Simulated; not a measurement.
# O_i (8-fold void) in SiO2 (P3_221), charge −1, part 2 of 2

Wanted: the geometry of O_i (8-fold void) at charge −1 in SiO2 (P3_221), and the states that it brings. We take a cell of 72 host atoms with 1 O put in.

Plane-wave PAW DFT, PBEsol; relaxation and single points of a defect supercell at fixed charge in a uniform background.

So far: Starting point; Relaxing the atoms, PBEsol.

### 2. Relaxing the atoms, PBEsol (continued)

Level of this step: plane-wave PAW DFT, PBEsol; relaxation of all atoms of a defect supercell at fixed charge in a uniform background; PAW set soft_1.

Step by step (22 of 24):

```
step  energy less that of the first step (eV)  largest force component (eV/Å)
   1                                   0.0000                          4.7289
   2                                  -2.2786                          3.8301
   3                                  -4.3718                          0.8807
   4                                  -4.8538                          0.5128
   5                                  -5.0329                          0.7856
   6                                  -5.0566                          1.3280
   8                                  -5.2687                          0.7226
   9                                  -5.2687                          0.3108
  10                                  -5.2686                          0.7230
  11                                  -5.3158                          0.2488
  12                                  -5.3474                          0.2630
  13                                  -5.4003                          0.1786
  14                                  -5.4268                          0.4510
  15                                  -5.4916                          0.5088
  16                                  -5.5665                          0.2140
  17                                  -5.6242                          0.3099
  19                                  -5.7778                          0.6958
  20                                  -5.8770                          0.3522
  21                                  -5.8444                          0.5886
  22                                  -5.8979                          0.1144
  23                                  -5.9005                          0.0196
  24                                  -5.9005                          0.0196
```

Relaxation steps 8, 10, 21 were tried and not accepted.

The atoms that moved most (Å, from the sites as typed, ahead of the random displacement, the mean shift of all atoms taken out):

```
atom      dx      dy      dz  length
 O73  -0.107  -0.883  -1.380   1.642
 O45  -0.869   0.102  -0.529   1.023
 O59  -0.224  -0.018   0.231   0.322
 O58   0.154  -0.139   0.143   0.252
 O42  -0.042   0.223  -0.070   0.237
 Si1  -0.126  -0.141   0.070   0.201
 O44   0.087   0.170  -0.034   0.194
 O50   0.134   0.073  -0.092   0.178
```

The largest force component ends at 0.0196 eV/Å, within the tolerance of 0.02 eV/Å. The energy fell by 5.90 eV, counted from the randomly displaced start.

Neighbours of O73 at the end:

```
atom  distance (Å)
Si39         1.709
 Si1         1.824
 O45         2.005
 O59         2.437
  O6         2.526
  O4         2.560
  O7         2.800
 O43         2.860
```

Among the atoms that came to bonding distance: Si1–O73 1.82 Å (from 2.79); Si39–O73 1.71 Å (from 2.48).

### 3. Levels and charges at this geometry

The relaxed structure is kept and the sampling changed to a 2×2×2 shifted mesh. This run also reports how far each state near the gap is spread, and the spin density at the nuclei.

The sampling is now a 2×2×2 shifted mesh.

qm1_M1.point/input.yaml

```yaml
crystal:
  checkpoint: "../qm1_M1.relax.run"
  host: checkpoint
total_charge: -1
basis:
  ecutwfc: 420
  xc_grid: 2
hamiltonian:
  xc: pbesol
  pseudopotentials: { kind: paw, paw: { folder: soft_1 }, xc_functional: pbe }
kpoints:
  mp_grid: { grid: [2, 2, 2], shift: [0.5, 0.5, 0.5] }
magnetization:
  spin_polarized: true
  initial_magnetization: 1
  spin_locking: { lock_magnetization: hard }
scf:
  occupations: { method: fermi_dirac, width: 0.01 }
  max_iter: 80
output:
  forces: true
  eigenvalues: true
  charged_corrections:
    epsilon: [2.49, 2.49, 2.52]
    static_epsilon: [4.63, 4.63, 4.85]
    defect_position: [1.0, 0.173757, 0.416667]
  eigenstates: { localisation: true }
  populations: true
  efg: {}
checkpoint:
  read: "../qm1_M1.relax.run"
  write: "../qm1_M1.point.run"
  compress: false
  write_wavefunctions: false
  write_every: 100000
```

On the command line:

```sh
$ dft run input.yaml --threads 4 --pin off --max-ram 7536MiB --backend cpu --events-out ev --progress --plain --runs-dir out
```

Numbers of over 12 decimals in the logs are rounded to 6 here.

Output:

```text
[...]
crystal.checkpoint: the structure is that of <dir>, a `relax` run, at its step 24: its result, under pbesol at a charge of -1 e; 73 atoms read, 0 with a starting moment; crystal.structure_sha256 for this input is
[...]
Crystal: 73 atoms, lattice volume = 923.038 Å³
Basis set: ecut = 420 eV, 18049 PW (Γ), exchange–correlation on 144×144×150 points (8 copies of the dense FFT grid, shifted against one another)
Bands: 269, of which v1, the nominal top of the filled ones, is band 196 counted from 1 (195 counted from 0)
Symmetry: 1 space group operations
[...]
k-points: 4 of 8 (time reversal used)
[...]
Starting moments: Σ|m| = 1 μB on 73 of 73 sites; this step starts from the density that it was given
[...]
SCF iter   5: F=-42470.601400 eV  HF=-42470.601399 eV  |F-HF|=1.42e-8  |Δ(HF+E_count)|=   1.54e-8  Δρ=1.04e-6 (↑9.93e-7 ↓1.04e-6)  dr2=3.92e-8  dr2_m=2.41e-10  M=1.000 μB ∫|m|=1.102 μB  ethr=2.56e-11  ⟨swp⟩=8.4  Hψ=7838  notcnv=0
SCF 1 converged in 5 iterations: F = -42470.601400 eV  dr2 = 3.92e-8
[...]
SCF converged after 5 iterations
Magnetization: 1.0000 μB (196.0000 up, 195.0000 down)
Absolute magnetization: 1.1025 μB (∫|ρ↑−ρ↓|, with the PAW one-centre terms)
[...]
Per-site moments (μB) at R_I (Å): [(-0.00211693, 0.683309), (-7.157587733572995e-5, 0.662020), (3.450114732993638e-5, 0.665410), [... 70 left out ...]
Free energy (F): -42470.601400 eV
[...]
Internal energy: -42470.601400 eV  (E = F + TS)
E sigma→0 (E₀):  -42470.601400 eV
Fermi energy:    4.075046 (↑ 5.905148, ↓ 3.935944) eV
[...]
--- Forces (eV/Å), atoms counted from 1 ---
  atom   1  Si     0.00964452    -0.00154116     0.01741990
  atom   2  Si    -0.00393978    -0.00408353     0.00287292
  [... 1 atom left out ...]
  atom   4  O      0.00321645     0.01070647     0.00367826
  atom   5  O      0.00003077     0.00357895    -0.00289720
  [... 1 atom left out ...]
  atom   7  O     -0.00340320    -0.00233373     0.00547688
  [... 3 atoms left out ...]
  atom  11  Si    -0.00518216     0.00393646     0.00151158
  [... 3 atoms left out ...]
  atom  15  O      0.00191536    -0.00058844     0.00122966
  [... 23 atoms left out ...]
  atom  39  Si     0.00502743     0.00006073     0.00945846
  [... 13 atoms left out ...]
  atom  53  O     -0.00029279     0.00266955     0.00066139
  [... 5 atoms left out ...]
  atom  59  O      0.00256625     0.00027105    -0.00569961
  [... 13 atoms left out ...]
  atom  73  O      0.01160984    -0.01625773     0.00952165
  max |Σ_I F_I| component: 6.89e-5 eV/Å
--- PAW observables at the nuclei: V_zz in 10²¹ V/m², potentials from the cell's mean, atoms counted from 1 ---
  atom   1  Si V_zz =    -1.634744   η = 0.9558   by run symmetry: allowed
            electrostatic potential = -1354.797200 V   contact ρ = 12817.131151 e/Å³   contact ρ_s (e/Å³): all electrons -0.282854, valence -0.283348
  [... 4 lines on atoms farther from the defect left out ...]
  atom   4  O  V_zz =    +9.841187   η = 0.3836   by run symmetry: allowed
[...]
atom   5  O  V_zz =    +9.440051   η = 0.1992   by run symmetry: allowed
[...]
atom   7  O  V_zz =    +9.634185   η = 0.0899   by run symmetry: allowed
[...]
atom  11  Si V_zz =    +1.122927   η = 0.5556   by run symmetry: allowed
[...]
atom  15  O  V_zz =    +9.422055   η = 0.1891   by run symmetry: allowed
[...]
atom  39  Si V_zz =    -1.122294   η = 0.9858   by run symmetry: allowed
[...]
atom  53  O  V_zz =    +9.343710   η = 0.2326   by run symmetry: allowed
[...]
atom  59  O  V_zz =    +8.736858   η = 0.4068   by run symmetry: allowed
[...]
atom  73  O  V_zz =   -10.484749   η = 0.9283   by run symmetry: allowed
[...]
F Makov-Payne    = n/a  (the rows are of the electrons' constant alone; dft place-levels tells what screens the charge)
[...]
--- Band table (eV; the first three rows and the last of 8) ---
[...]
[... further k-points left out ...]
--- Löwdin populations: 73 sites ---
  site symbol       q [e]    m [muB]
     0     Si      2.3646    -0.0197
     1     Si      2.3080    -0.0002
  [... 1 atom left out ...]
     3      O      6.7450    -0.0005
     4      O      6.7485    -0.0001
  [... 1 atom left out ...]
     6      O      6.7372     0.0084
  [... 3 atoms left out ...]
    10     Si      2.3018    -0.0001
  [... 3 atoms left out ...]
    14      O      6.7451     0.0000
  [... 23 atoms left out ...]
    38     Si      2.3659    -0.0205
  [... 13 atoms left out ...]
    52      O      6.7451     0.0000
  [... 5 atoms left out ...]
    58      O      6.7506     0.0074
  [... 13 atoms left out ...]
    72      O      6.5526     0.5261
  spilling = 0.013745 (of n_electrons = 391.000000)
```

It took 2.5 min on 4 threads of Arm Neoverse V2, shared host; peak memory 4.8 GiB; 9.6 min of CPU time.

Under PBEsol at a 2×2×2 shifted mesh the largest force component on this structure is 0.02 eV/Å.

States next to the filling edge at the first k-point, on the run's own zero (eigenstates.tsv). The participation number counts the atoms that a state is spread over, of 73; bands count from 0.

```
spin  band  energy (eV)  occupation  participation  largest share on  share
down   189        2.300        1.00           23.0               O44   0.12
down   190        2.388        1.00           10.5               O59   0.22
down   191        2.432        1.00           17.5                O6   0.14
down   192        2.654        1.00            7.5               O44   0.30
down   193        2.809        1.00            8.2               O59   0.23
down   194        3.051        1.00            3.6               O73   0.42
down   195        4.825        0.00            2.5               O73   0.47
down   196        8.906        0.00           66.1               O33   0.02
down   197        9.528        0.00           49.9               O49   0.03
down   198        9.666        0.00           47.5               O13   0.04
down   199        9.769        0.00           65.3               O25   0.02
  up   190        2.369        1.00           18.6               O59   0.16
  up   191        2.381        1.00           22.3               O59   0.11
  up   192        2.598        1.00            7.3               O44   0.31
  up   193        2.660        1.00            6.7               O45   0.25
  up   194        2.801        1.00            8.0               O73   0.23
  up   195        3.325        1.00            2.9               O73   0.42
  up   196        8.900        0.00           66.3               O32   0.02
  up   197        9.524        0.00           49.9               O49   0.03
  up   198        9.659        0.00           48.1               O13   0.04
  up   199        9.765        0.00           65.6               O25   0.02
  up   200       10.196        0.00           51.6                O9   0.03
```

Under PBEsol at the first k-point of a 2×2×2 shifted mesh, the highest filled state is spin up, spread over 3 of 73 atoms, and the lowest empty one, 1.50 eV above it, is spin down, spread over 2 of 73 atoms.

Valence electrons by atom (Löwdin), nearest atoms first, with the excess over far atoms of the same element, which can also hold differences between inequivalent host sites (the log counts sites from 0):

```
atom  distance from the centre (Å)  electrons  excess
 O73                          1.64      6.553  -0.193
  O4                          2.32      6.745   0.000
 O53                          2.33      6.745   0.000
 O15                          2.39      6.745   0.000
Si39                          2.39      2.366   0.060
  O7                          2.41      6.737  -0.008
 O59                          2.42      6.751   0.005
Si11                          2.50      2.302  -0.004
```

The largest moments in the atoms' spheres: O73 0.41, O45 0.38, O42 0.02, O7 0.01, O44 0.01, O59 0.01 μB.

Contact couplings A = (2/3) μ0 ge μB gN μN ρs / (2S h), for each element's most abundant magnetic isotope:

```
atom  isotope  distance from the centre (Å)  contact spin density (e/Å³)  A (MHz)
 Si1     29Si                          2.71                       -0.283     37.3
Si39     29Si                          2.39                       -0.271     35.7
 O42      17O                          5.17                        0.116    -10.4
 O45      17O                          3.20                       0.0974     -8.8
 O73      17O                          1.64                       0.0788     -7.1
  O7      17O                          2.41                       0.0679     -6.1
  O6      17O                          3.53                      -0.0338      3.0
  O4      17O                          2.32                      -0.0235      2.1
 O43      17O                          2.72                      -0.0215      1.9
 O58      17O                          4.03                      -0.0144      1.3
```

### 4. Summary of results

| Quantity | Value |
| --- | --- |
| charge | −1 |
| total moment | 1.00 μB, locked in the input |
| energy gained in the first finished relaxation of this state as set up | 5.90 eV, from the start as set up |
| largest displacement from the places given at the start | 1.64 Å |
| neighbours of O73 | Si 1.71, Si 1.82, O 2.01, O 2.44, O 2.53, O 2.56 Å |
| highest filled state at the first k-point | spin up, spread over 3 of 73 atoms |
| lowest empty state at the first k-point | 1.50 eV above it, spin down, spread over 2 of 73 atoms |
| largest moment in an atom's sphere | 0.41 μB on O73; 1 other comes within a tenth of that |
| largest contact hyperfine coupling | 37 MHz (29Si, Si1) |

At charge −1 the cell relaxes by 5.90 eV from its start (a figure that depends in part on that start) in its first finished relaxation; after the last one (PBEsol) atoms stand up to 1.64 Å from the places given at the start; at the first k-point the highest filled state is spread over 3 of 73 atoms and the lowest empty one lies 1.50 eV above it. The energy fell by 5.900 eV from the randomly displaced start; against the sites as typed, O73 ends farthest off, by 1.64 Å, once the mean shift is taken out. O73 ends 1.64 Å from where it was put, so the defect's name tells the start alone. What this leaves open: PBEsol makes the gap too small and tends to spread out bound carriers.

[Logs are printed without paths, hosts, clocks, repeated set-up lines and the standing remarks that a program may print on its own settings, such as how far it seeks lower states.]

[Hosts, paths, dates, database ids (printed as entryN), source tags and the programs' standing remarks are cut or masked in the printed files.]

[A defect's name tells the site on which it was built; relaxed atoms can leave that site.]

[For some hosts the program warned that the k-mesh of the response run may be too coarse for force constants and the static dielectric constant; such warnings are not shown here.]
